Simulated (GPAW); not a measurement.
# Cost against accuracy in the optics of KCl (Sylvite)

Settings are changed, step by step, from a base run on KCl (Sylvite).

Calculated with GPAW 26.7.0; DFT, PBE, plane-wave PAW (GPAW data sets), scalar-relativistic, RPA, optical limit.

### 1. Starting point

It takes space group Fm-3m (No. 225, cubic). Conventional cell: a = 6.293 Å, b = 6.293 Å, c = 6.293 Å, α = 90.00°, β = 90.00°, γ = 90.00°. Nearest to K lie 6 Cl at 3.15 Å. Nearest to Cl lie 6 K at 3.15 Å. Farther neighbours and most contacts between anions are not listed.

### 2. Ground state

The self-consistent density comes first; it also tells whether there is a gap, which decides the occupations and the need for a Drude term.

This step: DFT, PBE, plane-wave PAW (GPAW data sets), scalar-relativistic, ground state (GPAW 26.7.0).

File gs.py:

```python
from ase import Atoms
from ase.dft.bandgap import bandgap
from gpaw import GPAW, PW, FermiDirac

atoms = Atoms(['K', 'Cl'],
              cell=[[0.000000000000, 3.146470000000, 3.146470000000],
                    [3.146470000000, 0.000000000000, 3.146470000000],
                    [3.146470000000, 3.146470000000, 0.000000000000]],
              scaled_positions=[[0.000000000000, 0.000000000000, 0.000000000000],
                                [0.500000000000, 0.500000000000, 0.500000000000]],
              pbc=[True, True, True])
atoms.calc = GPAW(mode=PW(500), xc='PBE', kpts={'size': (6, 6, 6), 'gamma': True},
                  occupations=FermiDirac(0.05), maxiter=150, txt='gs.txt')
print('energy (eV)', atoms.get_potential_energy())
print('Fermi level (eV)', atoms.calc.get_fermi_level())
print('valence electrons', atoms.calc.get_number_of_electrons())
print('gap (eV)', bandgap(atoms.calc, output=None)[0])
print('direct gap (eV)', bandgap(atoms.calc, direct=True, output=None)[0])
atoms.calc.write('gs.gpw')
```

Command:

```console
> OMP_NUM_THREADS=1 python gs.py
```

Numbers of over 12 decimals in the logs are rounded to 6 here.

The program printed:

```text
__  _  _
 | _ |_)|_||  |
 |__||  | ||/\| - 26.7.0

Versions:
  Python: 3.12.14
  ASE:    3.29.0
  Numpy:  2.5.5
  Scipy:  1.18.1
  Libxc:  7.0.0

Input parameters:
  mode=PW(ecut=500.0),
  kpts=MonkhorstPack(size=(6, 6, 6), gamma=True),
  maxiter=150,
  occupations=Occupations(name='fermi-dirac', width=0.05, fixmagmom=False),
  xc=XC(name='PBE')

Diagonalizing LCAO Hamiltonian
Converting LCAO to pw mode

[...]
|          1 |       -12.443 |     2.000 |
|          2 |       -10.991 |     2.000 |
[...]
|          7 |        -0.329 |     2.000 |
|          8 |         4.864 |     0.000 |

Gap: 5.193 eV
Transition (v -> c):
  (s=0, k=0, n=7, [0.00, 0.00, 0.00]) -> (s=0, k=0, n=8, [0.00, 0.00, 0.00])
No difference between direct/indirect transitions

--- standard output ---
energy (eV) -6.956169
Fermi level (eV) 1.678373
valence electrons 16.0
gap (eV) 5.193027
direct gap (eV) 5.193027
[key lines of the parts left out:]
Converged in 9 steps
Free energy:      -6.956169
dipole moment: (-22.928951, -22.928951, -22.928951)  # |e|*Ang
```

The job ended after 6 s (1 thread of Arm Neoverse V1, shared host; peak memory 0.14 GiB).

This step gave:

| Item | Value |
| --- | --- |
| energy | -6.956 eV |
| Fermi energy | 1.678 eV |
| gap on the k-mesh | 5.193 eV |
| direct gap on the mesh | 5.193 eV |
| electrons | 16 |

There is a gap, 5.19 eV on this mesh (points off the mesh can give less), so no carriers' term is needed.

### 3. Bands for the response

The response needs many more empty bands than the density does.

This step: DFT, PBE, plane-wave PAW (GPAW data sets), scalar-relativistic, bands at fixed density (GPAW 26.7.0).

File nscf.py:

```python
from ase.dft.bandgap import bandgap
from gpaw import GPAW, FermiDirac

calc = GPAW('gs.gpw').fixed_density(kpts={'size': (10, 10, 10), 'gamma': True}, nbands=45, convergence={'bands': 39},
                                    occupations=FermiDirac(0.001), txt='nscf.txt')
print('gap (eV)', bandgap(calc, output=None)[0])
print('direct gap (eV)', bandgap(calc, direct=True, output=None)[0])
print('top band over the Fermi level (eV)', min(calc.get_eigenvalues(kpt=k)[38] for k in range(len(calc.get_ibz_k_points()))) - calc.get_fermi_level())
calc.write('full.gpw', mode='all')
```

Command:

```console
> OMP_NUM_THREADS=1 python nscf.py
```

The program printed:

```text
Diagonalizing LCAO Hamiltonian
Converting LCAO to pw mode
convergence criteria:
- Maximum integral of absolute [eigenst]ate change: 4e-08 eV^2 / valence electron
maximum number of iterations: 150

SCF iterations
|iter     |      energy | eigst |  dens |
|iter:   1||             | +3.76 |       |
|iter:   2||             | +2.45 |       |
|iter:   3||             | +1.34 |       |
[...]
|iter:  22||             | -7.04 |       |
|iter:  23||             | -7.34 |       |
|iter:  24||             | -7.47c|       |
SCF steps: 24
  __  _  _
 | _ |_)|_||  |
 |__||  | ||/\| - 26.7.0

Versions:
  Python: 3.12.14
  ASE:    3.29.0
  Numpy:  2.5.5
  Scipy:  1.18.1
  Libxc:  7.0.0

Input parameters:
  mode=PW(ecut=500.0),
  convergence={'bands': 39},
  gpts=array([24, 24, 24]),
  kpts=MonkhorstPack(size=(10, 10, 10), gamma=True),
  maxiter=150,
  nbands=45,
  occupations=Occupations(name='fermi-dirac', width=0.001, fixmagmom=False),
  parallel={},
  xc=XC(name='PBE')

--- standard output ---
gap (eV) 5.193027
direct gap (eV) 5.193027
top band over the Fermi level (eV) 29.613248
```

Elapsed: 1.9 min, on 1 thread; peak memory 0.21 GiB.

### 4. Dielectric function, RPA

Transitions between filled and empty bands, summed over the zone, give the optical response, so mesh, band count and broadening shape it.

The induced potential is part of this response.

This step: DFT, PBE, plane-wave PAW (GPAW data sets), scalar-relativistic, RPA, optical limit (GPAW 26.7.0).

File df.py:

```python
from gpaw.response.df import DielectricFunction

df = DielectricFunction('full.gpw', frequencies={'type': 'nonlinear', 'domega0': 0.03, 'omega2': 8},
                        ecut=60,
                        eta=0.1,
                        nbands=39,
                        txt='df.txt')
for direction in ['x']:
    df.get_dielectric_function(xc='RPA', direction=direction, filename=f'df_{direction}.csv')
```

Command:

```console
> OMP_NUM_THREADS=1 python df.py
```

The program printed:

```text
Using integrator: PointIntegrator
NonLinearFrequencyDescriptor(from 0.000 to 64.819 eV, 497 points)
Nonperiodic BCs:  [False False False]
Using integrator: PointIntegrator
NonLinearFrequencyDescriptor(from 0.000 to 64.819 eV, 497 points)
Nonperiodic BCs:  [False False False]

Calculating chi0 body with:
    Ground state adapter containing:
    Number of spins: 1
    Number of kpoints: 1000
    Number of irreducible kpoints: 47
    Number of completely occupied states: 8
    Number of partially occupied states: 8

    Linear response parametrization:
    q_c: [0.0, 0.0, 0.0]
[...]
Calculating chi0 optical extensions with:
    Ground state adapter containing:
    Number of spins: 1
    Number of kpoints: 1000
    Number of irreducible kpoints: 47
    Number of completely occupied states: 8
    Number of partially occupied states: 8

    Linear response parametrization:
    Number of frequency points: 497
    Planewave cutoff: 60.0
    Number of bands: 39
    Number of planewaves: 59
    Broadening (eta): 0.1
Integrating chi0 head and wings.

Symmetries of q_c:
    Direct symmetries (Uq -> q): 48
    Indirect symmetries (TUq -> q): 0
In total 48 allowed symmetries.

47 groups of equivalent kpoints. 95.3% reduction.

Integral kind: spectral function wings
```

Wall time 14 s (1 thread); peak memory 0.28 GiB.

Read-outs, printed or worked out from the files:

```
electronic dielectric constant ε∞, mean over x, y and z (by symmetry where fewer were run) : 2.168
main peak of Im epsilon, first axis                                                        : 8.005 eV
```

The Im ε, E ∥ x has structure finer than the step of the table below, so its rows give means over 0.5 eV, whole bins alone (the curve runs from 0 to 21.9 eV). Peaks (eV: height): 7.50: 2.05, 8.03: 2.98, 11.10: 2.47, 17.61: 1.56, 20.19: 1.10.

Values under the direct gap are tails of Lorentzian lines. Im ε, E ∥ x against photon energy; means over each step:

```csv
photon energy (eV),"Im ε, E ∥ x"
0.5,0.00119
1.0,0.00244
1.5,0.00382
2.0,0.00540
2.5,0.00734
3.0,0.00984
3.5,0.0133
4.0,0.0188
4.5,0.0294
5.0,0.0783
5.5,0.342
6.0,0.590
6.5,0.714
7.0,1.12
7.5,1.77
8.0,2.49
8.5,1.96
9.0,1.27
9.5,0.885
10.0,1.37
10.5,2.22
11.0,2.35
11.5,1.95
12.0,1.06
12.5,0.781
13.0,0.710
13.5,0.788
14.0,0.597
14.5,0.309
15.0,0.208
15.5,0.348
16.0,0.612
16.5,0.826
17.0,1.06
17.5,1.36
18.0,0.831
18.5,0.666
19.0,0.778
19.5,0.693
20.0,0.955
20.5,0.879
21.0,0.833
21.5,0.702
```

### 5. ALDA kernel

The adiabatic LDA kernel adds short-range exchange and correlation to the response; in crystals it binds no excitons.

This step: DFT, PBE, plane-wave PAW (GPAW data sets), scalar-relativistic, linear-response TDDFT with the ALDA kernel, optical limit (GPAW 26.7.0).

Changes to df.py since step 4:

```diff
@@ -8,2 +8,2 @@
 for direction in ['x']:
-    df.get_dielectric_function(xc='RPA', direction=direction, filename=f'df_{direction}.csv')
+    df.get_dielectric_function(xc='ALDA', direction=direction, filename=f'df_{direction}.csv')
```

Command:

```console
> OMP_NUM_THREADS=1 python df.py
```

The program printed:

```text
Using integrator: PointIntegrator
NonLinearFrequencyDescriptor(from 0.000 to 64.819 eV, 497 points)
Nonperiodic BCs:  [False False False]
Using integrator: PointIntegrator
NonLinearFrequencyDescriptor(from 0.000 to 64.819 eV, 497 points)
Nonperiodic BCs:  [False False False]

Calculating chi0 body with:
    Ground state adapter containing:
    Number of spins: 1
    Number of kpoints: 1000
    Number of irreducible kpoints: 47
    Number of completely occupied states: 8
    Number of partially occupied states: 8

    Linear response parametrization:
    q_c: [0.0, 0.0, 0.0]
[...]
Calculating chi0 optical extensions with:
    Ground state adapter containing:
    Number of spins: 1
    Number of kpoints: 1000
    Number of irreducible kpoints: 47
    Number of completely occupied states: 8
    Number of partially occupied states: 8

    Linear response parametrization:
    Number of frequency points: 497
    Planewave cutoff: 60.0
    Number of bands: 39
    Number of planewaves: 59
    Broadening (eta): 0.1
Integrating chi0 head and wings.

Symmetries of q_c:
    Direct symmetries (Uq -> q): 48
    Indirect symmetries (TUq -> q): 0
In total 48 allowed symmetries.

47 groups of equivalent kpoints. 95.3% reduction.

Integral kind: spectral function wings
```

It took 17 s on 1 thread; peak memory 0.64 GiB.

Numbers from this step:

| Item | Value |
| --- | --- |
| electronic dielectric constant ε∞, mean over x, y and z (by symmetry where fewer were run) | 2.319 |
| main peak of Im epsilon, first axis | 7.911 eV |

The Im ε has structure finer than the step of the table below, so its rows give means over 0.5 eV, whole bins alone (the curve runs from 0 to 21.9 eV). Peaks (eV: height): base run 7.50: 2.05, 8.03: 2.98, 11.10: 2.47, 17.61: 1.56, 20.19: 1.10; ALDA kernel 7.44: 2.84, 7.91: 3.55, 10.31: 2.92, 17.07: 1.50, 20.19: 1.21.

The runs together. Table of Im ε by photon energy; means over each step:

```csv
photon energy (eV),base run,ALDA kernel
0.5,0.00119,0.00145
1.0,0.00244,0.00299
1.5,0.00382,0.00468
2.0,0.00540,0.00665
2.5,0.00734,0.00908
3.0,0.00984,0.0123
3.5,0.0133,0.0168
4.0,0.0188,0.0240
4.5,0.0294,0.0383
5.0,0.0783,0.105
5.5,0.342,0.470
6.0,0.590,0.837
6.5,0.714,1.07
7.0,1.12,1.66
7.5,1.77,2.52
8.0,2.49,2.79
8.5,1.96,1.70
9.0,1.27,1.11
9.5,0.885,0.990
10.0,1.37,1.93
10.5,2.22,2.78
11.0,2.35,2.55
11.5,1.95,1.70
12.0,1.06,0.831
12.5,0.781,0.679
13.0,0.710,0.673
13.5,0.788,0.765
14.0,0.597,0.595
14.5,0.309,0.318
15.0,0.208,0.267
15.5,0.348,0.549
16.0,0.612,0.949
16.5,0.826,1.26
17.0,1.06,1.40
17.5,1.36,1.13
18.0,0.831,0.662
18.5,0.666,0.654
19.0,0.778,0.850
19.5,0.693,0.797
20.0,0.955,1.10
20.5,0.879,0.944
21.0,0.833,0.937
21.5,0.702,0.766
```

ε∞ goes from 2.17 to 2.32 and the main peak goes from 8.00 to 7.91 eV, at about the same cost with the bands' step included (this step alone took 17 s, against 14 s).

### 6. Summary of results

- electronic dielectric constant ε∞, mean over x, y and z (by symmetry where fewer were run) (RPA): 2.17
- main peak of Im epsilon, first axis: 8.00 eV

What this shows: ε∞ moves in “ALDA kernel” (+7 %). On the mesh the gap is 5.19 eV and the least direct gap 5.19 eV. In the base spectrum excitons and phonon-assisted transitions are missing; PBE gaps are as a rule too small, which pulls the onset down and ε∞ up. The sum runs over mesh points, so small or evenly spaced maxima can still be ripples of the mesh.

[Machine, clock and banner lines and Python warnings are left out of the logs.]

[Logs are printed without paths, hosts, clocks, repeated set-up lines and the standing remarks that a program may print on its own settings, such as how far it seeks lower states.]

[Hosts, paths, dates, database ids (printed as entryN), source tags and the programs' standing remarks are cut or masked in the printed files.]
